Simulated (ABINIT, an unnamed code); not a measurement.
**K2NaAlH6 (Fm-3m): G0W0 with ABINIT, start to end**

Wanted: ground state, empty states, screening and self-energy for K2NaAlH6 (Fm-3m).

Calculated with ABINIT 10.8.3; LDA and many-body steps on it, plane waves.

This is a report of a sequence of runs, with most program output left out.

### 1. Set-up

The structure is cubic, space group Fm-3m (No. 225). The conventional cell has a = 8.028 Å, b = 8.028 Å, c = 8.028 Å, α = 90.00°, β = 90.00°, γ = 90.00°. Nearest to K lie 12 H at 2.85 Å. Nearest to Na lie 6 H at 2.25 Å. Al has 6 H at 1.76 Å nearest. Nearest to H lie 1 Al at 1.76 Å and 1 Na at 2.25 Å and 4 H at 2.49 Å and 4 K at 2.85 Å. Farther neighbours are not listed.

The cell and positions are those that the Materials Project relaxed with its own functionals (PBE, PBE+U or r2SCAN), kept fixed.

### 2. Ground state

This step: ABINIT 10.8.3; DFT, LDA, plane waves, norm-conserving pseudopotentials.

The ground-state density comes first.

Contents of run.abi:

```
acell 3*1.0 Angstrom
rprim 
  0.000000000000 4.014033150000 4.014033150000
  4.014033150000 0.000000000000 4.014033150000
  4.014033150000 4.014033150000 0.000000000000
ntypat 4
znucl 19 11 13 1
natom 10
typat 1 1 2 3 4 4 4 4 4 4
xred 
  0.250000000000 0.250000000000 0.250000000000
  0.750000000000 0.750000000000 0.750000000000
  0.500000000000 0.500000000000 0.500000000000
  0.000000000000 0.000000000000 0.000000000000
  0.219525020000 0.780474980000 0.219525020000
  0.219525020000 0.780474980000 0.780474980000
  0.780474980000 0.219525020000 0.780474980000
  0.780474980000 0.219525020000 0.219525020000
  0.780474980000 0.780474980000 0.219525020000
  0.219525020000 0.219525020000 0.780474980000
pp_dirpath "pseudos"
pseudos "K.upf, Na.upf, Al.upf, H.upf"
ecut 38
ngkpt 4 4 4
nshiftk 1
shiftk 0 0 0
kptopt 1
chksymbreak 0
nband 27
occopt 1
tolvrs 1e-10
nstep 60
prtwf 0
optforces 0
optstress 0
indata_prefix "in"
outdata_prefix "out"
tmpdata_prefix "tmp"
```

The run is started by

```bash
OMP_NUM_THREADS=1 mpirun -n 4 abinit run.abi > log
```

The job ended after 22 s (4 MPI ranks of Arm Neoverse V2, shared host; peak memory 0.5 GiB; 89 s of CPU time).

This step gave:

```
total energy               : -3030.5205 eV
gap                        : 2.023 eV
k of the valence top       : 0.5, 0.5, 0
k of the conduction bottom : 0, 0, 0
least direct gap           : 2.510 eV
```

The gap is indirect, with the least direct gap 0.49 eV higher.

### 3. Bands along the symmetry lines

Levels along a band path, at the cheap level, show where the edges lie and whether the meshes to come will hold them.

run.abi, as its differences from that of step 2:

```diff
@@ -23,14 +23,40 @@
 ecut 38
-ngkpt 4 4 4
-nshiftk 1
-shiftk 0 0 0
-kptopt 1
-chksymbreak 0
-nband 27
-occopt 1
-tolvrs 1e-10
-nstep 60
+iscf -2
+irdden 1
+kptopt 0
+nkpt 26
+kpt 
+  0.00000000 0.00000000 0.00000000
+  0.12500000 0.00000000 0.12500000
+  0.25000000 0.00000000 0.25000000
+  0.37500000 0.00000000 0.37500000
+  0.50000000 0.00000000 0.50000000
+  0.53125000 0.06250000 0.53125000
+  0.56250000 0.12500000 0.56250000
+  0.59375000 0.18750000 0.59375000
+  0.62500000 0.25000000 0.62500000
+  0.37500000 0.37500000 0.75000000
+  0.28125000 0.28125000 0.56250000
+  0.18750000 0.18750000 0.37500000
+  0.09375000 0.09375000 0.18750000
+  0.00000000 0.00000000 0.00000000
+  0.12500000 0.12500000 0.12500000
+  0.25000000 0.25000000 0.25000000
+  0.37500000 0.37500000 0.37500000
+  0.50000000 0.50000000 0.50000000
+  0.50000000 0.43750000 0.56250000
+  0.50000000 0.37500000 0.62500000
+  0.50000000 0.31250000 0.68750000
+  0.50000000 0.25000000 0.75000000
+  0.50000000 0.18750000 0.68750000
+  0.50000000 0.12500000 0.62500000
+  0.50000000 0.06250000 0.56250000
+  0.50000000 0.00000000 0.50000000
+istwfk *1
+nband 25
+nbdbuf 2
+tolwfr 1e-08
+nstep 40
 prtwf 0
-optforces 0
-optstress 0
+prtvol 0
 indata_prefix "in"
```

Run time: 43 s. Hardware: 4 MPI ranks; peak memory 0.46 GiB; 2.9 min of CPU time.

This step gave:

```
gap                        : 2.023 eV
k of the valence top       : 0.5, 0, 0.5
k of the conduction bottom : 0, 0, 0
least direct gap           : 2.510 eV
```

The gap is 2.023 eV, as in the run before at this level.

Electronic bands along the path, in eV, zero at the top of the highest filled band:

```csv
point,band 15,band 16,band 17,band 18,band 19,band 20,band 21,band 22
Γ,-2.63,-2.63,-0.49,-0.49,2.02,5.33,5.33,5.33
halfway,-2.55,-2.55,-1.11,-0.26,3.37,4.09,5.57,5.57
X,-2.47,-2.47,-1.91,0.00,3.23,5.33,5.33,5.44
halfway,-2.65,-2.45,-1.74,-0.10,3.37,5.24,5.40,5.55
U,-2.95,-2.41,-1.43,-0.34,3.74,5.04,5.27,5.33
jump to K,-2.95,-2.41,-1.43,-0.34,3.74,5.04,5.27,5.33
halfway,-2.62,-2.42,-0.76,-0.60,3.27,4.60,5.00,5.24
Γ,-2.63,-2.63,-0.49,-0.49,2.02,5.33,5.33,5.33
halfway,-2.50,-2.50,-0.61,-0.61,2.87,4.71,5.02,5.40
L,-2.35,-2.35,-0.75,-0.75,3.27,3.91,5.68,5.68
halfway,-2.63,-2.41,-1.05,-0.61,3.84,4.54,4.83,5.30
W,-2.87,-2.76,-1.26,-0.47,4.27,4.27,5.64,5.71
halfway,-2.65,-2.60,-1.60,-0.19,3.52,5.16,5.44,5.45
X,-2.47,-2.47,-1.91,0.00,3.23,5.33,5.33,5.44
```

### 4. Empty states on the mesh, 2×2×2 mesh, 250 bands

The sums over transitions need many empty states on a uniform mesh; this step solves for them.

Contents of run.abi:

```
acell 3*1.0 Angstrom
rprim 
  0.000000000000 4.014033150000 4.014033150000
  4.014033150000 0.000000000000 4.014033150000
  4.014033150000 4.014033150000 0.000000000000
ntypat 4
znucl 19 11 13 1
natom 10
typat 1 1 2 3 4 4 4 4 4 4
xred 
  0.250000000000 0.250000000000 0.250000000000
  0.750000000000 0.750000000000 0.750000000000
  0.500000000000 0.500000000000 0.500000000000
  0.000000000000 0.000000000000 0.000000000000
  0.219525020000 0.780474980000 0.219525020000
  0.219525020000 0.780474980000 0.780474980000
  0.780474980000 0.219525020000 0.780474980000
  0.780474980000 0.219525020000 0.219525020000
  0.780474980000 0.780474980000 0.219525020000
  0.219525020000 0.219525020000 0.780474980000
pp_dirpath "pseudos"
pseudos "K.upf, Na.upf, Al.upf, H.upf"
ecut 38
ngkpt 2 2 2
nshiftk 1
shiftk 0 0 0
kptopt 1
chksymbreak 0
iscf -2
irdden 1
istwfk *1
nband 250
nbdbuf 22
tolwfr 1e-09
nstep 60
prtvol 0
indata_prefix "in"
outdata_prefix "out"
tmpdata_prefix "tmp"
```

The job ended after 2 min (4 MPI ranks; peak memory 0.5 GiB; 7.9 min of CPU time).

Numbers from this step:

* gap: 2.023 eV
* k of the valence top: 0.5, 0.5, 0
* k of the conduction bottom: 0, 0, 0
* least direct gap: 2.510 eV
* k points computed: 3
* lowest point of the top converged band, above the valence top: 72.1956 eV

On this mesh the gap is 2.023 eV.

### 5. Screening, 2×2×2 mesh, 228 bands, screening to 176.9 eV

The RPA dielectric matrix is built and inverted for each q.

This step: RPA screening on LDA, plane waves, norm-conserving pseudopotentials.

run.abi, as its differences from that of step 4:

```diff
@@ -28,10 +28,11 @@
 chksymbreak 0
-iscf -2
-irdden 1
 istwfk *1
-nband 250
-nbdbuf 22
-tolwfr 1e-09
-nstep 60
-prtvol 0
+occopt 1
+irdwfk 1
+optdriver 3
+nband 228
+ecuteps 6.5
+inclvkb 2
+awtr 1
+symchi 1
 indata_prefix "in"
```

Wall time 40 s (4 MPI ranks); peak memory 2.2 GiB; 2.7 min of CPU time.

This step gave:

| Quantity | Value |
| --- | --- |
| ε∞ with local fields, on this mesh, along the program's q direction | 3.791 |
| the same without local fields | 4.321 |
| plasma frequency | 19.59 eV |
| plane waves in the screening matrix | 701 |

Local fields lower ε∞ by 12 %. On a Γ-centred mesh this coarse the value itself is usually too large, while a short band sum pulls it down.

### 6. Self-energy, 2×2×2 mesh, 228 bands, screening to 176.9 eV

The self-energy is evaluated for the states that the input lists, and the levels follow from it, in one-shot runs by the linearised quasiparticle equation.

This step: G0W0 on LDA, plane waves, norm-conserving pseudopotentials.

run.abi, as its differences from that of step 5:

```diff
@@ -31,8 +31,17 @@
 irdwfk 1
-optdriver 3
+optdriver 4
 nband 228
+gwcalctyp 0
+ecutsigx 38
+symsigma 1
+nkptgw 2
+kptgw 
+  0.5000000000 0.5000000000 0.0000000000
+  0.0000000000 0.0000000000 0.0000000000
+bdgw 
+  17 21
+  17 22
 ecuteps 6.5
-inclvkb 2
-awtr 1
-symchi 1
+irdscr 1
+ppmodel 1
 indata_prefix "in"
```

Wall time 45 s (4 MPI ranks); peak memory 2.1 GiB.

This step gave:

```yaml
g0w0_gap_on_the_points_computed: 4.277 eV
starting_gap_on_the_mesh: 2.023 eV
k_of_the_valence_top: 0.5, 0.5, 0
k_of_the_conduction_bottom: 0, 0, 0
z_at_the_valence_top: 0.797
z_at_the_conduction_bottom: 0.83
least_direct_g0w0_gap_on_the_computed_points: 4.702 eV
```

The gap on the mesh goes from 2.02 eV to 4.28 eV, a correction of +2.25 eV.

Limits: finite bands, cutoff and mesh; coarse k mesh. v1 is the top filled band, c1 the lowest empty one. The levels before and after the correction (eV, zero at the valence-band top of each column):

```
           conduction bottom  valence top
Kohn-Sham               2.02         0.00
     G0W0               4.28         0.00
```

|  | level | energy (eV) |
| --- | --- | --- |
| Kohn-Sham | (0.5 0.5 0) v2 | -1.914 |
| Kohn-Sham | (0.5 0.5 0) v1 | 0.000 |
| Kohn-Sham | (0.5 0.5 0) c1 | 3.228 |
| Kohn-Sham | (0.5 0.5 0) c2-c3 | 5.331 |
| Kohn-Sham | Γ v2-v1 | -0.487 |
| Kohn-Sham | Γ c1 | 2.023 |
| Kohn-Sham | Γ c2-c4 | 5.335 |
| G0W0 | (0.5 0.5 0) v2 | -1.861 |
| G0W0 | (0.5 0.5 0) v1 | 0.000 |
| G0W0 | (0.5 0.5 0) c1 | 5.654 |
| G0W0 | (0.5 0.5 0) c2-c3 | 7.987 |
| G0W0 | Γ v2-v1 | -0.425 |
| G0W0 | Γ c1 | 4.277 |
| G0W0 | Γ c2-c4 | 7.615 |

### 7. Where the time went

Times are wall times on 4 MPI ranks of Arm Neoverse V2, shared host, good to a factor of about two.

```
                          step   time  share  memory (GiB)
                  ground state   22 s    8 %           0.5
bands along the symmetry lines   43 s   16 %          0.46
      empty states on the mesh  2 min   44 %           0.5
                     screening   40 s   15 %           2.2
                   self-energy   45 s   17 %           2.1
```

### 8. Summary of results

* LDA gap: 2.02 eV, indirect
* G0W0 gap on the mesh: 4.28 eV
* GW settings: 2×2×2 mesh, 228 bands, screening to 176.9 eV, Godby-Needs plasmon pole
* known limits: not at the basis limit; coarse k mesh

**Reading.** G0W0 moves the gap on the mesh from 2.02 eV to 4.28 eV (+2.25 eV), with Z of 0.80 and 0.83 at the edges. Local fields lower the RPA ε∞ on this mesh from 4.32 to 3.79; a Γ-centred mesh this coarse tends to raise both, most where the direct gap is narrow, while a short band sum lowers them. Only 2 of the mesh's irreducible points were corrected, so a valley elsewhere could overtake. The dearest step here is «empty states on the mesh». Bands and cutoff are finite, so the gap is not at the basis limit. The miss can reach some tenths of an eV and take either sign; the mesh is an error of its own. In the G0W0 run levels were corrected at 2 k points alone, so a gap called «on the mesh» is the least over those, and an edge elsewhere would be missed. The 2×2×2 mesh is coarse for this cell, which bears on the long-range parts of exchange and screening.

[Paths, hosts, dates, memory and timing lines, banners, echoed tables and standing remarks are left out of the program output.]

[Logs are printed without paths, hosts, clocks, repeated set-up lines and the standing remarks that a program may print on its own settings, such as how far it seeks lower states.]

[Runs of the session that timed out or met a known fault of the program may be left out.]

[Hosts, paths, dates, database ids (printed as entryN), source tags and the programs' standing remarks are cut or masked in the printed files.]

[G0W0 gaps are taken among the corrected bands and points alone; a level outside them can change the order at an edge.]

[Where the unnamed code stands beside ABINIT at settings called matched, ABINIT's density can come from a denser mesh and the files from another edition; pairs whose starting gaps differed by over 0.03 eV were left out, so agreement reads better than it is.]
